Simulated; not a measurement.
**SrIn2 (P6_3/mmc): relaxation for a chemical potential**

Aim: the relaxed structure and energy per atom of SrIn2 (P6_3/mmc), a reference for formation energies.

Calculated with an electronic-structure code; plane-wave PAW DFT, PBEsol; relaxation of a reference phase for chemical potentials; PAW set soft_1.

## (1) Starting point

It takes space group P6_3/mmc (No. 194, hexagonal). The conventional cell has a = 5.044 Å, b = 5.044 Å, c = 8.115 Å, α = 90.00°, β = 90.00°, γ = 120.00°. Nearest to Sr lie 6 In at 3.35 Å. In has 4 In at 3.01 to 3.30 Å and 3 Sr at 3.35 Å nearest. Farther neighbours are not listed.

## (2) Reference phase

Lattice and positions are set free, within the symmetry that the program keeps.

pbesol/input.yaml

```yaml
crystal:
  lattice:
    - [5.0444499, 0.0, 0.0]
    - [-2.5222249, 4.3686218, 0.0]
    - [0.0, 0.0, 8.1153105]
  atoms:
    - { symbol: Sr, position: [0.0, 0.0, 0.75] }
    - { symbol: Sr, position: [0.0, 0.0, 0.25] }
    - { symbol: In, position: [0.33333333, 0.66666667, 0.95348838] }
    - { symbol: In, position: [0.66666667, 0.33333333, 0.45348838] }
    - { symbol: In, position: [0.33333333, 0.66666667, 0.54651162] }
    - { symbol: In, position: [0.66666667, 0.33333333, 0.04651162] }
basis:
  ecutwfc: 420
  xc_grid: 2
hamiltonian:
  xc: pbesol
  pseudopotentials: { kind: paw, paw: { folder: soft_1 }, xc_functional: pbe }
kpoints:
  mp_grid: { grid: [9, 9, 5] }
scf:
  occupations: { method: fermi_dirac, width: 0.05 }
  max_iter: 150
output:
  forces: true
  stress: true
relax:
  f_tol: 0.01
  max_steps: 60
  cell: {}
checkpoint:
  write: "../pbesol.run"
  compress: false
  write_wavefunctions: false
  write_every: 100000
```

Started as:

```bash
$ dft run input.yaml --threads 4 --pin off --max-ram 7536MiB --backend cpu --events-out ev --progress --plain --runs-dir out
```

Numbers of over 12 decimals in the logs are rounded to 6 here.

The log of the run:

```text
[... repeated set-up lines and file paths are left out, and long positions are rounded to six places ...]
Engine: dft, aarch64-unknown-linux-gnu
Pseudopotentials: kind: paw
Pseudopotential: Sr, paw, valence charge 10, recommended cutoff 420 eV (normal), soft_1/Sr.paw
Pseudopotential: In, paw, valence charge 13, recommended cutoff 420 eV (normal), soft_1/In.paw
Functional definition: PBEsol
  exchange = pbesol_x
  correlation = pbesol_c
Crystal: 6 atoms, lattice volume = 178.839 Å³
Basis set: ecut = 420 eV, 3501 PW (Γ), exchange–correlation on 72×72×120 points (8 copies of the dense FFT grid, shifted against one another)
Bands: 44, of which v1, the nominal top of the filled ones, is band 36 counted from 1 (35 counted from 0)
Symmetry: 24 space group operations
Space group: P63/mmc (ITA 194), of the structure as read, at distance tolerance 5.6e-5 Å
k-points: 36 of 405
Non-local potential: Sr, projectors of the file, l = 0: 3, l = 1: 2, l = 2: 2
Non-local potential: In, projectors of the file, l = 0: 2, l = 1: 2, l = 2: 2, l = 3: 1
PAW form: soft (Blöchl's): semilocal exchange-correlation on the pseudo side does not see the compensation charge
PAW frozen core: Sr, regenerated for the run's functional, and the local potential with it (the file was generated under x = pbe(κ = 0.804, μ = 0.219515), c = pbe(β = 0.066725))
PAW frozen core: In, regenerated for the run's functional, and the local potential with it (the file was generated under x = pbe(κ = 0.804, μ = 0.219515), c = pbe(β = 0.066725))
PAW one-centre angular grid: Sr, 110 points (default); XC on 64 Gauss nodes
PAW one-centre angular grid: In, 590 points (default); XC on 64 Gauss nodes
Initial density: superposition of atomic densities (chi_scale 0.1, normalization cell, long waves kept (reshape's long-wave potential 0.00 eV rms))
Initial wavefunctions: pseudopotential atomic-orbital guess
Functional: x = pbesol(κ = 0.804, μ = 0.123457), c = pbesol(β = 0.046)
SCF iter   1: F=—  HF=-29090.964291 eV  |F-HF|=—  |Δ(HF+E_count)|=         —  Δρ=3.44e-2  dr2=4.16e0  ethr=3.10e-3  ⟨swp⟩=12.4  Hψ=9392  notcnv=0
preconditioner: auto → Kerker (q_TF=auto, 2.344 Å⁻¹)  [metal: Δε(μ)=0.060 eV  Ē_g=13.518 eV  σ=0.050 eV  W_gap=0.29  n_scr=36 (ndim 8)  ℏωp=22.9 eV  f_vac=0.000  D(μ)=1.19/eV (n_scr^D=2)]
SCF iter   2: F=—  HF=-29089.768767 eV  |F-HF|=—  |Δ(HF+E_count)|=    1.20e0  Δρ=1.81e-2  dr2=1.21e0  ethr=3.10e-3  ⟨swp⟩=3.0  Hψ=3353  notcnv=0  defer=44
SCF iter   3: F=—  HF=-29089.437452 eV  |F-HF|=—  |Δ(HF+E_count)|=   3.31e-1  Δρ=5.88e-3  dr2=1.25e-1  ethr=1.67e-3  ⟨swp⟩=4.5  Hψ=3291  notcnv=0  defer=44
SCF iter   4: F=—  HF=-29089.399183 eV  |F-HF|=—  |Δ(HF+E_count)|=   3.83e-2  Δρ=1.42e-3  dr2=5.54e-3  ethr=1.74e-4  ⟨swp⟩=4.6  Hψ=3405  notcnv=0  defer=46
SCF iter   5: F=—  HF=-29089.398775 eV  |F-HF|=—  |Δ(HF+E_count)|=   4.07e-4  Δρ=4.10e-4  dr2=6.19e-4  ethr=7.70e-6  ⟨swp⟩=2.1  Hψ=1730  notcnv=0  defer=45
SCF iter   6: F=—  HF=-29089.398767 eV  |F-HF|=—  |Δ(HF+E_count)|=   8.28e-6  Δρ=9.09e-5  dr2=2.77e-5  ethr=8.59e-7  ⟨swp⟩=2.0  Hψ=1813  notcnv=0  defer=45
SCF iter   7: F=—  HF=-29089.398690 eV  |F-HF|=—  |Δ(HF+E_count)|=   7.72e-5  Δρ=2.50e-5  dr2=2.21e-6  ethr=3.85e-8  ⟨swp⟩=2.0  Hψ=2805  notcnv=0  defer=45
SCF iter   8: F=—  HF=-29089.398690 eV  |F-HF|=—  |Δ(HF+E_count)|=   1.09e-7  Δρ=8.38e-6  dr2=2.48e-7  ethr=3.07e-9  ⟨swp⟩=2.0  Hψ=2808  notcnv=0  defer=45
SCF iter   9: F=-29089.398690 eV  HF=-29089.398690 eV  |F-HF|=6.56e-9  |Δ(HF+E_count)|=   3.27e-8  Δρ=2.60e-6  dr2=1.80e-8  ethr=1.39e-10  ⟨swp⟩=5.0  Hψ=5897  notcnv=0
SCF 1 converged in 9 iterations: F = -29089.398690 eV  dr2 = 1.80e-8
  greatest PAW one-centre occupation: 0.986 electrons in one spin orbital (limit 2), on the Sr atom at site 1 (counted from 0), in its partial waves of l = 0
relax step   1: F+E_penalty+E_count = -29089.39868971 eV  Δ(F+E_penalty+E_count) = +0.000e0 eV  max|allowed force component| = 2.485e-2 eV/Å  Δτ_max = 0.0000 Å  P = -1.385 GPa  Ω = 178.839 Å³  (9 SCF iters, dr2 threshold 1.00e-7 eV, accepted)
[... the SCF cycles and remarks between the steps are left out from here to the last step ...]
relax step   2: F+E_penalty+E_count = -29089.43159314 eV  Δ(F+E_penalty+E_count) = -3.290e-2 eV  max|allowed force component| = 1.295e-3 eV/Å  Δτ_max = 0.0090 Å  P = -0.002 GPa  Ω = 172.039 Å³  energy of the carried Pulay correction = +5.750e-4 eV  (6 SCF iters, dr2 threshold 6.00e-7 eV, accepted)
relax step   3: F+E_penalty+E_count = -29089.43207904 eV  Δ(F+E_penalty+E_count) = -4.859e-4 eV  max|allowed force component| = 1.027e-2 eV/Å  Δτ_max = 0.0023 Å  P = -0.005 GPa  Ω = 171.851 Å³  energy of the carried Pulay correction = +5.914e-4 eV  (4 SCF iters, dr2 threshold 8.44e-8 eV, accepted)
relax step   4: F+E_penalty+E_count = -29089.43212909 eV  Δ(F+E_penalty+E_count) = -5.005e-5 eV  max|allowed force component| = 6.712e-4 eV/Å  Δτ_max = 0.0026 Å  P = +0.003 GPa  Ω = 171.830 Å³  energy of the carried Pulay correction = +5.932e-4 eV  (5 SCF iters, dr2 threshold 6.60e-9 eV, accepted)
Basis set: ecut = 420 eV, 3417 PW (Γ), exchange–correlation on 72×72×108 points (8 copies of the dense FFT grid, shifted against one another)
Initial wavefunctions: pseudopotential atomic-orbital guess (no wavefunctions were taken with the density)
iter 1 solved again at ethr=5.74e-7 eV; its pass at ethr=3.10e-3 eV (dr2=4.13e-4 eV) is discarded
SCF iter   1: F=—  HF=-29089.431549 eV  |F-HF|=—  |Δ(HF+E_count)|=         —  Δρ=3.41e-5  dr2=3.64e-7  ethr=5.74e-7  ⟨swp⟩=3.8  Hψ=13806  notcnv=0
eigensolver tolerance schedule: the retry pair's looser diagonalisation over-reported the residual by 1135.25 of it (diagonalisation noise at 0.27 of the residual, at the tolerance the schedule requests for it); [...]
SCF iter   2: F=—  HF=-29089.431557 eV  |F-HF|=—  |Δ(HF+E_count)|=   8.44e-6  Δρ=1.73e-5  dr2=1.07e-7  ethr=5.05e-10  ⟨swp⟩=2.9  Hψ=3144  notcnv=0
SCF iter   3: F=—  HF=-29089.431557 eV  |F-HF|=—  |Δ(HF+E_count)|=   6.10e-8  Δρ=4.34e-6  dr2=1.31e-8  ethr=1.49e-10  ⟨swp⟩=2.6  Hψ=2789  notcnv=0
SCF iter   4: F=—  HF=-29089.431557 eV  |F-HF|=—  |Δ(HF+E_count)|=  8.37e-10  Δρ=3.24e-7  dr2=2.38e-10  ethr=1.82e-11  ⟨swp⟩=2.0  Hψ=1898  notcnv=0
SCF iter   5: F=-29089.431557 eV  HF=-29089.431557 eV  |F-HF|=0.00e0  |Δ(HF+E_count)|=  4.00e-11  Δρ=8.44e-8  dr2=1.35e-11  ethr=1.00e-12  ⟨swp⟩=5.1  Hψ=5937  notcnv=0
SCF 5 converged in 5 iterations: F = -29089.431557 eV  dr2 = 1.35e-11
relax step   5: F+E_penalty+E_count = -29089.43155710 eV  Δ(F+E_penalty+E_count) = +5.720e-4 eV  max|allowed force component| = 6.222e-4 eV/Å  Δτ_max = 0.0000 Å  P = +0.002 GPa  Ω = 171.830 Å³  stress off target by 2.46e-3 GPa  SCF on the basis re-selected at this cell (its energy is not comparable with the rows above)  (5 SCF iters)
basis re-selected at this cell: Δ(F+E_penalty+E_count) = +5.720e-4 eV, ΔP = -0.001 GPa vs the last step (what re-selecting the basis moved, of the pressure what is left beyond the Pulay correction that the steps carried, after the strain that the cell walked [...]
SCF converged after 5 iterations
Free energy (F): -29089.431557 eV
Harris-Foulkes:  -29089.431557 eV  (|F-HF|=0.00e0)
Internal energy: -29089.423710 eV  (E = F + TS)
E sigma→0 (E₀):  -29089.427633 eV
Entropy (-TS):   -0.007847 eV (-1.308 meV/atom)
Fermi energy:    9.644996 eV
--- Per-component energies (eV) ---
  E_band       = -292.235113
  E_kinetic    = 1344.457104
  E_local      = -5763.773493  (includes V_loc(G=0)·N_el)
  E_nonlocal   = 1777.414962
  E_hartree    = 2106.620869
  E_xc         = -918.157305
  E_vxc        = -674.275304  (∫ρ·V_xc dr)
  E_paw        = -21827.455736  (= ΣΔE_a)
  E_vpaw       = -1189.300588  (= ΣTr[D̂ρ^β])
  E_aug_tail   = 0.000534  (compensation charges beyond the density's cutoff)
  E_ewald      = -5809.742954
  E_core_change = 1.212310  (= ΣΔE_core)
  E_smearing   = -0.007847  (= −TS)
  E_closure    = 0.000000  (closes the sum)
  Σ components = -29089.431557   (vs F -29089.431557, Δ=0.00e0)
--- Forces (eV/Å), atoms counted from 1 ---
  atom   1  Sr     0.00000000     0.00000000    -0.00000000
  atom   2  Sr    -0.00000000    -0.00000000     0.00000000
  atom   3  In    -0.00000000     0.00000000     0.00062220
  atom   4  In     0.00000000    -0.00000000     0.00062220
  atom   5  In    -0.00000000     0.00000000    -0.00062220
  atom   6  In     0.00000000    -0.00000000    -0.00062220
  max |Σ_I F_I| component: 1.08e-19 eV/Å
--- Stress (GPa, compression-positive) ---
        0.001585       0.000000       0.000000
        0.000000       0.001585       0.000000
        0.000000       0.000000       0.002463
  P = ⅓ Tr σ = 0.0019 GPa (0.019 kbar)
--- Relaxed structure (4 steps of the walk, 4 accepted, 1 SCFs on fresh bases) ---
  F+E_penalty+E_count = -29089.43155710 eV   max|allowed force component| = 6.222e-4 eV/Å   (the final SCF, on the basis selected at the relaxed cell)
  cell:  # Å, volume = 171.8300 Å³
    - [4.999531, -2.861045692362439e-8, 0]
    - [-2.499765, 4.329720, 0]
    - [0, 0, 7.937979]
  atoms:
    - { symbol: Sr, position: [0, 0, 0.750000] }
    - { symbol: Sr, position: [0, 0, 0.250000] }
    - { symbol: In, position: [0.333333, 0.666667, 0.954571] }
    - { symbol: In, position: [0.666667, 0.333333, 0.454571] }
    - { symbol: In, position: [0.333333, 0.666667, 0.545429] }
    - { symbol: In, position: [0.666667, 0.333333, 0.045429] }
```

It took 30 s on 4 threads of Arm Neoverse N1, shared host; peak memory 0.63 GiB; 1.9 min of CPU time.

The steps of the relaxation:

```
step  energy less that of the first step (eV)  largest force component (eV/Å)  pressure (GPa)  volume (Å³)
   1                                   0.0000                          0.0249           -1.39       178.84
   2                                  -0.0329                          0.0013            0.00       172.04
   3                                  -0.0334                          0.0103           -0.01       171.85
   4                                  -0.0334                          0.0007            0.00       171.83
  5*                                  -0.0329                          0.0006            0.00       171.83
```

Relaxation steps marked * repeat the geometry before them on a plane-wave basis chosen anew for their cell, so energy and pressure can jump there.

Forces are held to the 24 operations that the run works with; a distortion that breaks them can't arise in this run.

```
conventional cell, symmetrised  before  after  change
                         a (Å)   5.044  5.000  -0.9 %
                         b (Å)   5.044  5.000  -0.9 %
                         c (Å)   8.115  7.938  -2.2 %
              volume (Å³/atom)   29.81  28.64  -3.9 %
```

The relaxed structure:

```xyz
6
Lattice="4.9995 0.0000 0.0000 -2.4998 4.3297 0.0000 0.0000 0.0000 7.9380" Properties=species:S:1:pos:R:3 pbc="T T T"
Sr    0.0000    0.0000    5.9535
Sr    0.0000    0.0000    1.9845
In    0.0000    2.8865    7.5774
In    2.4998    1.4432    3.6084
In    0.0000    2.8865    4.3296
In    2.4998    1.4432    0.3606
```

This step gave:

- energy per atom on the program's zero: -4848.2379 eV

The relaxation ends with a largest force component of 6.2e-4 eV/Å and a pressure of 0.00 GPa.

## (3) Results

```yaml
formation_energy_from_sr_fcc_and_in_body_centred_tetragonal: -0.512 eV/atom
volume_per_atom_start_and_end: 29.81 and 28.64 Å³
cell_vectors_at_the_end_lengths: 5.000, 5.000, 7.938 Å
```

What this shows: The cell shrank by 3.9 % in volume. First to last step the energy falls by 0.033 eV, across changes of basis; the largest move, 0.009 Å, is that of In5 and 3 other atoms alike. The energy per atom is on the program's own zero and has a meaning only in differences between runs alike.

[Logs are printed without paths, hosts, clocks, repeated set-up lines and the standing remarks that a program may print on its own settings, such as how far it seeks lower states.]

[Elemental Th, Pa, Ac and Ra were run at their measured lattice, without relaxation.]

[Hosts, paths, dates, database ids (printed as entryN), source tags and the programs' standing remarks are cut or masked in the printed files.]
